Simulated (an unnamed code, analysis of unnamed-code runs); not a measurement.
# O_i (8-fold void) in MgO (Fm-3m), charge −2, part 2 of 2

Aim: the structure, spin and electronic states of O_i (8-fold void) in MgO (Fm-3m) with charge −2. The model is a cell of 54 host atoms with 1 O put in.

unnamed code; plane-wave PAW DFT, PBEsol; relaxation and single points of a defect supercell at fixed charge in a uniform background.

So far: Set-up; Relaxing the atoms, PBEsol.

**3. Levels and charges at this geometry**

Level of this step: plane-wave PAW DFT, PBEsol; single point of a charged defect supercell on the structure relaxed with PBEsol; PAW set soft_1 (unnamed code).

Defect states can disperse in a cell of this size, so the energy is taken again at a 2×2×2 shifted mesh, on the relaxed structure. This run also reports how far each state near the gap is spread.

The sampling is now a 2×2×2 shifted mesh.

qm2.point/input.yaml

```yaml
crystal:
  checkpoint: "../qm2.relax_smeared.run"
  host: checkpoint
total_charge: -2
basis:
  ecutwfc: 420
  xc_grid: 2
hamiltonian:
  xc: pbesol
  pseudopotentials: { kind: paw, paw: { folder: soft_1 }, xc_functional: pbe }
kpoints:
  mp_grid: { grid: [2, 2, 2], shift: [0.5, 0.5, 0.5] }
scf:
  occupations: { method: fermi_dirac, width: 0.01 }
  max_iter: 80
output:
  forces: true
  eigenvalues: true
  charged_corrections:
    epsilon: 3.24
    static_epsilon: 10.37
    defect_position: [0.25, 0.25, 0.916667]
  eigenstates: { localisation: true }
  populations: true
  band_densities: [{ bands: [v1, v1] }, { bands: [c1, c1] }]
  write_density: true
  write_potential: true
  volumetric_format: npy
checkpoint:
  read: "../qm2.relax_smeared.run"
  write: "../qm2.point.run"
  compress: false
  write_wavefunctions: false
  write_every: 100000
```

Started as:

```bash
dft run input.yaml --threads 4 --pin off --max-ram 7536MiB --backend cpu --events-out ev --progress --plain --runs-dir out
```

Numbers of over 12 decimals in the logs are rounded to 6 here.

Output:

```text
[...]
crystal.checkpoint: the structure is that of <dir>, a `relax` run, at its step 6: its result, under pbesol at a charge of -2 e; 55 atoms read, 0 with a starting moment; crystal.structure_sha256 for this input is
[...]
Crystal: 55 atoms, lattice volume = 505.423 Å³
Basis set: ecut = 420 eV, 9841 PW (Γ), exchange–correlation on 120×120×120 points (8 copies of the dense FFT grid, shifted against one another)
Bands: 275, of which v1, the nominal top of the filled ones, is band 220 counted from 1 (219 counted from 0)
Symmetry: 1 space group operations
[...]
k-points: 4 of 8 (time reversal used)
[...]
SCF iter   6: F=-67380.928126 eV  HF=-67380.928126 eV  |F-HF|=2.69e-8  |Δ(HF+E_count)|=   3.51e-7  Δρ=3.27e-6  dr2=4.16e-8  ethr=2.27e-11  ⟨swp⟩=7.2  Hψ=7517  notcnv=0
SCF 1 converged in 6 iterations: F = -67380.928126 eV  dr2 = 4.16e-8
[...]
SCF converged after 6 iterations
Free energy (F): -67380.928126 eV
[...]
Internal energy: -67380.928126 eV  (E = F + TS)
E sigma→0 (E₀):  -67380.928126 eV
Fermi energy:    11.880100 eV
[...]
--- Forces (eV/Å), atoms counted from 1 ---
  atom   1  Mg     0.01748069     0.01797649    -0.02795211
  atom   2  O     -0.06253163    -0.06407469     0.06121324
  [... 3 atoms left out ...]
  atom   6  O      0.06082104     0.05977852     0.06349452
  atom   7  Mg    -0.02825111     0.03198603     0.03102238
  [... 4 atoms left out ...]
  atom  12  O     -0.06219480     0.06091334    -0.06103945
  [... 6 atoms left out ...]
  atom  19  Mg     0.02776963    -0.02682169     0.03089502
  [... 4 atoms left out ...]
  atom  24  O      0.06174499    -0.06308187    -0.06333161
  atom  25  Mg    -0.02665672    -0.02687066    -0.02850082
  [... 3 atoms left out ...]
  atom  29  Mg     0.02844598     0.03129017    -0.03182019
  [... 14 atoms left out ...]
  atom  44  O      0.01991022    -0.00579211    -0.00492617
  [... 10 atoms left out ...]
  atom  55  O     -0.00135354     0.00236746     0.00121634
  max |Σ_I F_I| component: 6.20e-6 eV/Å
--- Charged-cell corrections in eV (Makov–Payne, q = -2.000 e, ε = 3.240 of the electrons, 10.370 with the ions) ---
[...]
E_corr1          = +3.222983  (monopole, q²α_M/2εL)
  F Makov-Payne    = n/a  (the rows are of the electrons' constant alone; dft place-levels tells what screens the charge)
[...]
--- Band table (eV) ---
[...]
[... further k-points left out ...]
--- Löwdin populations: 55 sites ---
  site symbol       q [e]
     0     Mg      8.4727
     1      O      7.4034
  [... 3 atoms left out ...]
     5      O      7.4034
     6     Mg      8.4746
  [... 4 atoms left out ...]
    11      O      7.4034
  [... 6 atoms left out ...]
    18     Mg      8.4746
  [... 4 atoms left out ...]
    23      O      7.4033
    24     Mg      8.4747
  [... 3 atoms left out ...]
    28     Mg      8.4746
  [... 14 atoms left out ...]
    43      O      7.3849
  [... 10 atoms left out ...]
    54      O      7.4369
  spilling = 0.009596 (of n_electrons = 440.000000)
--- Band densities, each state counted as filled ---
  window                                       electrons  max residual (eV)  cut levels
  bands: [v1, v1]                               2.000000            9.4e-10           0
  bands: [c1, c1]                               2.000000             7.0e-5           0
```

Wall time 33 s (4 threads of Arm Neoverse V2, shared host); peak memory 2.6 GiB.

Under PBEsol at a 2×2×2 shifted mesh the largest force component on this structure is 0.06 eV/Å.

States next to the filling edge at the first k-point, on the run's own zero (eigenstates.tsv). The participation number counts the atoms that a state is spread over, of 55; bands count from 0.

```tsv
spin	band	energy (eV)	occupation	participation	largest share on	share
both	214	8.392	2.00	11.8	O24	0.14
both	215	8.393	2.00	11.8	O12	0.14
both	216	8.523	2.00	9.0	O12	0.16
both	217	10.491	2.00	3.4	O55	0.44
both	218	10.543	2.00	3.8	O55	0.42
both	219	10.547	2.00	3.8	O55	0.42
both	220	13.110	0.00	52.1	O34	0.03
both	221	14.973	0.00	51.3	O26	0.03
both	222	15.605	0.00	41.8	O52	0.06
both	223	15.611	0.00	44.8	O34	0.05
both	224	15.612	0.00	44.7	O46	0.04
```

Under PBEsol at the first k-point of a 2×2×2 shifted mesh, the highest filled state is spread over 4 of 55 atoms, and the lowest empty one, 2.56 eV above it, is spread over 52 of 55 atoms.

Löwdin populations of the atoms near the centre, and their excess over far atoms of the same element, which can also hold differences between inequivalent host sites (the log counts sites from 0):

```tsv
atom	distance from the centre (Å)	electrons	excess
O55	0.01	7.437	0.047
Mg7	1.83	8.475	-0.001
Mg25	1.83	8.475	-0.001
Mg19	1.83	8.475	-0.001
Mg29	1.84	8.475	-0.001
O2	2.25	7.403	0.014
O12	2.25	7.403	0.014
O6	2.26	7.403	0.014
```

Smooth density of the highest filled band in the ac plane at fractional y = 0.250, through the centre, with atoms of O within 0.45 Å of it.

Ten steps, logarithmic in the rise over the least value, from '_' (0.0 Å⁻³) to '@' (1.1 Å⁻³), each cell a mean:
```
____..--++**%%##==::______________________________
______::++%%@@@@**--______________________________
____....==%%@@%%++--______________________________
__..::::..==****==::____..________________________
____::--::..--==--..__......______________________
____..::::..__......____....______________________
__..____....______________________________________
__________________________________________________
__________________________________________________
__________________________________________________
__________________________________________________
__________________________________________________
__________________________________________________
__________________________________________________
__________________________________________________
__________________________________________________
__________________________________________________
__________________________________________________
__________________________________________________
____......________________________________________
____......________________________________________
__________________________________________________
________..::::..__________________________________
____..::::==++==::________________________________
```
Columns run along a (8.9 Å), rows up along c (8.9 Å). Atoms in or near the plane, at fractional coordinates: O at (0.25, 0.92).

Smooth density of the lowest empty band in the ac plane at fractional y = 0.250, through the centre, with atoms of O within 0.45 Å of it.

Ten steps, logarithmic in the rise over the least value, from '_' (0.01 × 1e-2 Å⁻³) to '@' (1.50 × 1e-2 Å⁻³), each cell a mean:
```
**==----**%%%%++::--++**####********++**####******
++==--::++@@@@%%==::==++**********++==++**********
++--::..::**@@@@**::..--==++****++==--====++****++
==--::..__::++##**::__..----==++++--==####====++++
----====..__::----..__..====--======--**%%**--====
----====--..::--::::::::--====--------==****==----
::::--------============--------::--==++==========
==::----====++**++++++****++====----==************
**==--==++++************##****++==--==**##%%%%####
**++--==++**********++****####**++==--++##%%%%%%%%
**++==----++******++====++**####**==--==++##%%%%%%
##==**##++==**##**++==****++**##**====##**++**%%%%
**++++%%##==++****++==##%%**++**##++==##%%**++**##
++++--++**====++****==++##**==******++==****==++++
====--------==++++****++==--==++****++++--------==
::::--======++****++**##******************++======
--::--==++************############******####**++++
==------++********++++**####%%%%##**++++**####**++
==--======++**##**++====++**##%%##++======**####**
++--====--==**##**++==##**++**####++==####++**####
**==::--::--++****++==##%%**++####**==##%%**++**##
**++--____..==++****++++**++==******++==**++==++**
++==--......::==++++**++======++******++======++**
++==::::==++--::--==**************++**************
```
Columns run along a (8.9 Å), rows up along c (8.9 Å). Atoms in or near the plane, at fractional coordinates: O at (0.25, 0.92).

Electrostatic potential energy in the ac plane at fractional y = 0.250, through the centre, with atoms of O within 0.45 Å of it. With pseudopotentials it is smooth inside the atoms' cores, unlike the true potential.

Ten even steps from '_' (-22 eV) to '@' (13 eV), each cell a mean:
```
**==**%%==__..++##++++##%%@@@@@@##++--**%%@@@@@@%%
%%%%%%@@**______**%%%%%%@@@@@@@@@@%%####%%@@@@@@@@
@@@@@@@@@@--____==@@@@@@@@@@@@@@@@@@%%%%%%@@@@@@@@
@@@@@@@@@@@@++--**@@@@@@@@@@@@@@@@@@%%++++%%@@@@@@
%%@@%%@@@@@@@@%%%%@@@@@@@@%%@@%%%%%%%%**--**%%%%%%
++##%%%%@@@@%%##**##%%@@@@%%%%##++++##%%**##%%##**
__--##@@@@@@%%**....**%%@@@@@@##::__--##@@@@@@##--
____==%%@@@@@@##--__--##@@@@@@%%==____++%%@@@@%%++
++--++%%@@@@@@%%##====##%%@@@@@@%%++--++%%@@@@@@%%
%%####%%@@@@@@@@@@%%##%%%%@@@@@@@@%%####%%@@@@@@@@
@@@@%%%%@@@@@@@@@@@@%%%%@@@@@@@@@@@@@@%%%%@@@@@@@@
@@@@##++##@@@@@@@@@@%%++##@@@@@@@@@@%%++++%%@@@@@@
%%%%##--==%%%%%%%%%%%%++==##%%%%%%%%%%++--**%%%%##
==##%%##++%%%%**==**%%##**##%%##++++##%%****%%##++
__::**%%@@@@%%++....++%%@@@@%%##::__--##@@@@@@##--
..__==%%@@@@@@##::__::##@@@@@@%%==__..++%%@@@@%%**
**==++%%@@@@@@%%##====##%%@@@@@@##++==**%%@@@@@@%%
@@%%%%%%@@@@@@@@%%%%##%%%%@@@@@@@@%%##%%%%@@@@@@@@
@@@@%%%%@@@@@@@@@@@@%%%%@@@@@@@@@@@@%%%%%%@@@@@@@@
@@@@@@%%@@@@@@@@@@@@%%++**@@@@@@@@@@%%****%%@@@@@@
%%@@@@@@@@@@@@%%%%%%%%++==##%%%%%%%%%%**--**%%%%%%
++##@@@@@@@@%%**++**%%%%**##%%##++++##%%**##%%##**
__--##@@@@@@@@**....++%%@@@@%%**::__==##@@@@@@##==
..__++%%%%##%%##--__--##@@@@@@%%==__..**%%@@@@%%**
```
Columns run along a (8.9 Å; values clipped at the 3rd and 97th percentile), rows up along c (8.9 Å). Atoms in or near the plane, at fractional coordinates: O at (0.25, 0.92).

From the caveats of place-levels on the PBEsol run of this state at a 2×2×2 shifted mesh, each cut to its opening words:

- charge −2: it parts from the run that its charge is read beside by 2 carriers, of which the mean alone is read, by its potential at epsilon 3.24, taken for that of held [...]
- charge −2: its alignment with the host at atomic sites is doubtful: the mean over the far sites moves by +0.2981 eV from their farther parts to their nearer, more than [...]

**4. Results**

| Item | Value |
| --- | --- |
| charge | −2 |
| total moment | none, the run has no spin polarisation |
| energy gained in the first finished relaxation of this state as set up | 8.18 eV, from the start as set up |
| largest displacement from the places given at the start | 0.43 Å |
| neighbours of O55 | Mg 1.83, Mg 1.83, Mg 1.83, Mg 1.83, O 2.25, O 2.25, O 2.25, O 2.25 Å |
| highest filled state at the first k-point | spread over 4 of 55 atoms |
| lowest empty state at the first k-point | 2.56 eV above it, spread over 52 of 55 atoms |

In words: At charge −2 the cell relaxes by 8.18 eV from its start (a figure that depends in part on that start) in its first finished relaxation; after the last one (PBEsol) atoms stand up to 0.43 Å from the places given at the start; at the first k-point the highest filled state is spread over 4 of 55 atoms and the lowest empty one lies 2.56 eV above it. place-levels (PBEsol) holds charge −2 at 0 μB (lowest) and 2 μB (2.19 eV over the lowest). The energy fell by 8.184 eV from the randomly displaced start; against the sites as typed, O6 ends farthest off, by 0.43 Å, once the mean shift is taken out. Against a neutral run at the same places, place-levels reads the difference in charge as narrow (1.12 Å where it is widest against the cell, wide from 1.26 Å); the carrier so read can be that of either run. What this leaves open: the images are only 8.9 Å apart; PBEsol makes the gap too small and tends to spread out bound carriers.

[Logs are printed without paths, hosts, clocks, repeated set-up lines and the standing remarks that a program may print on its own settings, such as how far it seeks lower states.]

[Hosts, paths, dates, database ids (printed as entryN), source tags and the programs' standing remarks are cut or masked in the printed files.]

[A defect's name tells the site on which it was built; relaxed atoms can leave that site.]

[For some hosts the program warned that the k-mesh of the response run may be too coarse for force constants and the static dielectric constant; such warnings are not shown here.]
